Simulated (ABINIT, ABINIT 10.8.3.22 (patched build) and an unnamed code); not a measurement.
# Do two plane-wave codes agree on KZnF3 (Pm-3m)?

Aim: repeat a many-body step on KZnF3 (Pm-3m) in a second program.

Program: ABINIT 10.8.3.22 (patched build) and the unnamed code. Level of theory: LDA and many-body steps on it, plane waves. Results are calculated unless marked as measured.

Most raw output is cut from this account.

### Step 1. Set-up

It takes space group Pm-3m (No. 221, cubic). The conventional cell has a = 4.050 Å, b = 4.050 Å, c = 4.050 Å, α = 90.00°, β = 90.00°, γ = 90.00°. Nearest to K lie 12 F at 2.86 Å. Zn has 6 F at 2.03 Å nearest. Nearest to F lie 2 Zn at 2.03 Å and 4 K at 2.86 Å. Farther neighbours and most contacts between anions are not listed.

As a file:

```cif
data_structure
_symmetry_space_group_name_H-M 'P 1'
_symmetry_Int_Tables_number 1
_cell_length_a 4.0500
_cell_length_b 4.0500
_cell_length_c 4.0500
_cell_angle_alpha 90.000
_cell_angle_beta 90.000
_cell_angle_gamma 90.000
_cell_volume 66.43
loop_
_atom_site_label
_atom_site_type_symbol
_atom_site_fract_x
_atom_site_fract_y
_atom_site_fract_z
_atom_site_occupancy
K1 K 0.00000 0.00000 0.00000 1
Zn2 Zn 0.50000 0.50000 0.50000 1
F3 F 0.50000 0.50000 0.00000 1
F4 F 0.00000 0.50000 0.50000 1
F5 F 0.50000 0.00000 0.50000 1
```

The cell and positions come from the Crystallography Open Database and are kept as given unless a step says otherwise.

### Step 2. Empty states on the mesh, 2×2×2 mesh, 144 bands

This step: ABINIT 10.8.3.22 (patched build); DFT, LDA, plane waves, norm-conserving pseudopotentials.

The sums over transitions need many empty states on a uniform mesh; this step solves for them.

The input, run.abi:

```
acell 3*1.0 Angstrom
rprim 
  4.050000000000 0.000000000000 0.000000000000
  0.000000000000 4.050000000000 0.000000000000
  0.000000000000 0.000000000000 4.050000000000
ntypat 3
znucl 19 30 9
natom 5
typat 1 2 3 3 3
xred 
  0.000000000000 0.000000000000 0.000000000000
  0.500000000000 0.500000000000 0.500000000000
  0.500000000000 0.500000000000 0.000000000000
  0.000000000000 0.500000000000 0.500000000000
  0.500000000000 0.000000000000 0.500000000000
pp_dirpath "pseudos"
pseudos "K.upf, Zn.upf, F.upf"
ecut 36
ngkpt 2 2 2
nshiftk 1
shiftk 0 0 0
kptopt 1
chksymbreak 0
iscf -2
irdden 1
istwfk *1
nband 144
nbdbuf 12
tolwfr 1e-09
nstep 60
prtvol 0
indata_prefix "in"
outdata_prefix "out"
tmpdata_prefix "tmp"
```

The run is started by

```bash
> abinit run.abi > log
```

The job ended (1 MPI rank of Arm Neoverse V1, shared host).

This step gave:

```
gap                                                           : 3.736 eV
k of the valence top                                          : 0.5, 0.5, 0.5
k of the conduction bottom                                    : 0, 0, 0
least direct gap                                              : 5.433 eV
k points computed                                             : 4
lowest point of the top converged band, above the valence top : 73.1358 eV
```

On this mesh the gap is 3.736 eV.

The density comes from a self-consistent run that is not shown.

### Step 3. Screening, 2×2×2 mesh, 69 bands, screening to 114.3 eV

The RPA dielectric matrix is built and inverted for each q.

This step: RPA screening on LDA, plane waves, norm-conserving pseudopotentials.

run.abi, as its differences from that of step 2:

```diff
@@ -23,10 +23,11 @@
 chksymbreak 0
-iscf -2
-irdden 1
 istwfk *1
-nband 144
-nbdbuf 12
-tolwfr 1e-09
-nstep 60
-prtvol 0
+occopt 1
+irdwfk 1
+optdriver 3
+nband 69
+ecuteps 4.2
+inclvkb 2
+awtr 1
+symchi 1
 indata_prefix "in"
```

The run is started by

```bash
> abinit run.abi > log
```

Hardware: 1 MPI rank.

This step gave:

```yaml
eps_infinity_with_local_fields_on_this_mesh_along_the_program_s_q_direction: 2.399
the_same_without_local_fields: 2.532
plasma_frequency: 32.22 eV
plane_waves_in_the_screening_matrix: 179
```

Local fields lower ε∞ by 5 %. On a Γ-centred mesh this coarse the value itself is usually too large, while a short band sum pulls it down.

### Step 4. ABINIT, norm-conserving, Godby-Needs plasmon pole

The self-energy is evaluated for the states that the input lists, and the levels follow from it, in one-shot runs by the linearised quasiparticle equation.

This step: G0W0 on LDA, plane waves, norm-conserving pseudopotentials.

run.abi, as its differences from that of step 3:

```diff
@@ -26,8 +26,17 @@
 irdwfk 1
-optdriver 3
+optdriver 4
 nband 69
+gwcalctyp 0
+ecutsigx 36
+symsigma 1
+nkptgw 2
+kptgw 
+  0.5000000000 0.5000000000 0.5000000000
+  0.0000000000 0.0000000000 0.0000000000
+bdgw 
+  24 28
+  23 28
 ecuteps 4.2
-inclvkb 2
-awtr 1
-symchi 1
+irdscr 1
+ppmodel 1
 indata_prefix "in"
```

The run is started by

```bash
> abinit run.abi > log
```

Numbers from this step:

```
G0W0 gap on the points computed              : 7.883 eV
starting gap on the mesh                     : 3.736 eV
k of the valence top                         : 0.5, 0.5, 0.5
k of the conduction bottom                   : 0, 0, 0
Z at the valence top                         : 0.82
Z at the conduction bottom                   : 0.874
least direct G0W0 gap on the computed points : 9.416 eV
```

The gap on the mesh goes from 3.74 eV to 7.88 eV, a correction of +4.15 eV.

### Step 5. Screening, 2×2×2 mesh, 69 bands, screening to 114.3 eV

This step: RPA screening on LDA, plane waves, norm-conserving pseudopotentials.

run.abi, as its differences from that of step 4:

```diff
@@ -26,17 +26,14 @@
 irdwfk 1
-optdriver 4
+optdriver 3
 nband 69
-gwcalctyp 0
-ecutsigx 36
-symsigma 1
-nkptgw 2
-kptgw 
-  0.5000000000 0.5000000000 0.5000000000
-  0.0000000000 0.0000000000 0.0000000000
-bdgw 
-  24 28
-  23 28
 ecuteps 4.2
-irdscr 1
-ppmodel 1
+inclvkb 2
+awtr 1
+symchi 1
+gwcalctyp 2
+nfreqre 16
+freqremax 40 eV
+nfreqim 8
+spmeth 1
+nomegasf 120
 indata_prefix "in"
```

The run is started by

```bash
> abinit run.abi > log
```

This step gave:

- ε∞ with local fields, on this mesh, along the program's q direction: 2.405
- the same without local fields: 2.539
- plasma frequency: 32.22 eV
- plane waves in the screening matrix: 179

### Step 6. ABINIT, norm-conserving, contour deformation

This step: G0W0 on LDA, plane waves, norm-conserving pseudopotentials.

run.abi, as its differences from that of step 5:

```diff
@@ -26,14 +26,16 @@
 irdwfk 1
-optdriver 3
+optdriver 4
 nband 69
+gwcalctyp 2
+ecutsigx 36
+symsigma 1
+nkptgw 2
+kptgw 
+  0.5000000000 0.5000000000 0.5000000000
+  0.0000000000 0.0000000000 0.0000000000
+bdgw 
+  24 28
+  23 28
 ecuteps 4.2
-inclvkb 2
-awtr 1
-symchi 1
-gwcalctyp 2
-nfreqre 16
-freqremax 40 eV
-nfreqim 8
-spmeth 1
-nomegasf 120
+irdscr 1
 indata_prefix "in"
```

The run is started by

```bash
> abinit run.abi > log
```

This step gave:

```
G0W0 gap on the points computed              : 7.835 eV
starting gap on the mesh                     : 3.736 eV
k of the valence top                         : 0.5, 0.5, 0.5
k of the conduction bottom                   : 0, 0, 0
Z at the valence top                         : 0.8
Z at the conduction bottom                   : 0.861
least direct G0W0 gap on the computed points : 9.349 eV
```

Against G0W0 in ABINIT (2×2×2 mesh, 69 bands, screening to 114.3 eV, Godby-Needs plasmon pole), the gap moves by −0.048 eV.

### Step 7. The unnamed code, norm-conserving, Godby-Needs plasmon pole

This step: unnamed code; G0W0 on LDA, plane waves, norm-conserving pseudopotentials.

G0W0 replaces the xc potential by the self-energy, built once from these orbitals. Only a window of levels is corrected, while the sums run over the empty bands that the input names.

The input, input.yaml:

```yaml
crystal:
  lattice:
    - [4.05, 0.0, 0.0]
    - [0.0, 4.05, 0.0]
    - [0.0, 0.0, 4.05]
  atoms:
    - { symbol: K, position: [0.0, 0.0, 0.0] }
    - { symbol: Zn, position: [0.5, 0.5, 0.5] }
    - { symbol: F, position: [0.5, 0.5, 0.0] }
    - { symbol: F, position: [0.0, 0.5, 0.5] }
    - { symbol: F, position: [0.5, 0.0, 0.5] }
kpoints:
  mp_grid: { grid: [2, 2, 2] }
hamiltonian:
  xc: lda
  pseudopotentials: { kind: nc, accuracy: standard }
scf:
  occupations: { method: fixed }
gw:
  n_empty_bands: 44
  ecut_chi: 114.29
  qp_bands: [v2, c2]
  qp_kpoints: [[0.5, 0.5, 0.5], [0.0, 0.0, 0.0]]
  screening: { model: godby_needs }
  pair_densities: pseudo
  plasmon_pole_fit_frequency: 32.2151
basis:
  ecutwfc: 979.61
```

The run is started by

```bash
> dft run input.yaml --threads 1 --pin off --max-ram 1382MiB --backend cpu --events-out ev --progress --plain --runs-dir out
```

Elapsed: 7.4 s, on 1 thread; peak memory 0.29 GiB.

This step gave:

```yaml
g0w0_gap_on_the_points_computed: 8.033 eV
starting_gap_on_the_mesh: 3.737 eV
z_at_the_valence_top: 0.8073
z_at_the_conduction_bottom: 0.8691
k_of_the_valence_top: -0.5, -0.5, -0.5
k_of_the_conduction_bottom: 0, 0, 0
gap_by_the_linearised_equation: 8.052 eV
```

Against G0W0 in ABINIT (2×2×2 mesh, 69 bands, screening to 114.3 eV, Godby-Needs plasmon pole), the gap moves by +0.150 eV.

### Step 8. The unnamed code, PAW, contour deformation

This step: G0W0 on LDA, plane waves, PAW.

input.yaml, the sections that differ from step 7:

```yaml
hamiltonian:
  xc: lda
gw:
  n_empty_bands: 44
  ecut_chi: 114.29
  qp_bands: [v2, c2]
  qp_kpoints: [[0.5, 0.5, 0.5], [0.0, 0.0, 0.0]]
  screening: { model: contour_deformation }
# crystal, kpoints, scf: as in step 7
# basis: removed
```

Elapsed: 3.2 s, on 1 thread; peak memory 0.29 GiB.

Numbers from this step:

| Property | Result |
| --- | --- |
| G0W0 gap on the points computed | 7.926 eV |
| starting gap on the mesh | 3.636 eV |
| Z at the valence top | 0.7799 |
| Z at the conduction bottom | 0.8536 |
| k of the valence top | -0.5, -0.5, -0.5 |
| k of the conduction bottom | 0, 0, 0 |
| gap by the linearised equation | 8.032 eV |

Against G0W0 in ABINIT (2×2×2 mesh, 69 bands, screening to 114.3 eV, contour deformation), the gap moves by +0.091 eV.

### Step 9. The unnamed code, norm-conserving, contour deformation

This step: G0W0 on LDA, plane waves, norm-conserving pseudopotentials.

input.yaml, as its differences from that of step 8:

```diff
@@ -15,2 +15,3 @@
   xc: lda
+  pseudopotentials: { kind: nc, accuracy: standard }
 scf:
@@ -23 +24,4 @@
   screening: { model: contour_deformation }
+  pair_densities: pseudo
+basis:
+  ecutwfc: 979.61
```

Wall time 7.3 s (1 thread); peak memory 0.29 GiB.

Numbers from this step:

```yaml
g0w0_gap_on_the_points_computed: 7.905 eV
starting_gap_on_the_mesh: 3.737 eV
k_of_the_valence_top: -0.5, -0.5, -0.5
k_of_the_conduction_bottom: 0, 0, 0
gap_by_the_linearised_equation: 8.005 eV
```

Against G0W0 in ABINIT (2×2×2 mesh, 69 bands, screening to 114.3 eV, contour deformation), the gap moves by +0.070 eV.

### Step 10. The runs together

Times are wall times on the hardware named with each run, good to a factor of about two.

```tsv
run	mesh	bands	screening cutoff (eV)	DFT gap (eV)	gap on the mesh (eV)	direct (eV)	ε∞ used	time
ABINIT, norm-conserving, Godby-Needs plasmon pole	2×2×2	69	114.3	3.736	7.883	9.416	2.40	-
ABINIT, norm-conserving, contour deformation	2×2×2	69	114.3	3.736	7.835	9.349	2.41	-
unnamed code, norm-conserving, Godby-Needs plasmon pole	2×2×2	69	114.29	3.737	8.033	-	2.40	7.4 s
unnamed code, PAW, contour deformation	2×2×2	65	114.29	3.636	7.926	-	2.41	3.2 s
unnamed code, norm-conserving, contour deformation	2×2×2	69	114.29	3.737	7.905	-	2.40	7.3 s
```

### Step 11. Summary of results

- ABINIT, norm-conserving, Godby-Needs plasmon pole: 7.883 eV
- ABINIT, norm-conserving, contour deformation: 7.835 eV
- unnamed code, norm-conserving, Godby-Needs plasmon pole: 8.033 eV
- unnamed code, PAW, contour deformation: 7.926 eV
- unnamed code, norm-conserving, contour deformation: 7.905 eV
- known limits: not at the basis limit; d shell near the gap, gap tends to lie low; coarse k mesh

unnamed code, norm-conserving, Godby-Needs plasmon pole lies +0.150 eV from ABINIT, norm-conserving, Godby-Needs plasmon pole; the starts differ by +0.001 eV and the shifts by +0.149 eV. The unnamed code solves the quasiparticle equation for its root while ABINIT linearises it; linearised, the unnamed code gives 8.052 eV, +0.169 eV from ABINIT. The unnamed code, PAW, contour deformation lies +0.091 eV from ABINIT, norm-conserving, contour deformation; the starts differ by −0.100 eV and the shifts by +0.192 eV. The unnamed code solves the quasiparticle equation for its root while ABINIT linearises it; linearised, the unnamed code gives 8.032 eV, +0.197 eV from ABINIT. The unnamed code, norm-conserving, contour deformation lies +0.070 eV from ABINIT, norm-conserving, contour deformation; the starts differ by +0.001 eV and the shifts by +0.069 eV. The unnamed code solves the quasiparticle equation for its root while ABINIT linearises it; linearised, the unnamed code gives 8.005 eV, +0.170 eV from ABINIT. Rows with PAW differ in potentials and in the treatment of core-valence exchange; only pairs with norm-conserving files and the same frequency model test the programs themselves. The unnamed code builds its density on the GW mesh itself and its time holds the whole chain; ABINIT read a density from a denser mesh. Bands and cutoff are finite, so the gap is not at the basis limit. The miss can reach some tenths of an eV and take either sign; the mesh is an error of its own. In the G0W0 runs levels were corrected at 2 k points alone, so a gap called «on the mesh» is the least over those, and an edge elsewhere would be missed. Mesh or cutoff lie under what a gap needs, so these runs test behaviour and cost; their gaps are not to be quoted. The 2×2×2 mesh is coarse for this cell (its supercell is 8 Å along the shortest edge). The RPA ε∞ on it, from the LDA start, is 2.40; such meshes misread the long-range screening, most where the gap is narrow. This is the ideal cubic cell; many perovskites, halides above all, are cubic only on average, and local tilts or off-centring can widen the gap. A d shell, filled or nearly so, lies near the gap. One-shot GW converges very slowly in bands there, not always from below, and on a semilocal start the gap tends to come out low; starts rich in exact exchange can overshoot instead.

[Paths, hosts, dates, memory and timing lines, banners, echoed tables and standing remarks are left out of the program output.]

[Logs are printed without paths, hosts, clocks, repeated set-up lines and the standing remarks that a program may print on its own settings, such as how far it seeks lower states.]

[Runs of the session that timed out or met a known fault of the program may be left out.]

[Hosts, paths, dates, database ids (printed as entryN), source tags and the programs' standing remarks are cut or masked in the printed files.]

[G0W0 gaps are taken among the corrected bands and points alone; a level outside them can change the order at an edge.]

[Where the unnamed code stands beside ABINIT at settings called matched, ABINIT's density can come from a denser mesh and the files from another edition; pairs whose starting gaps differed by over 0.03 eV were left out, so agreement reads better than it is.]
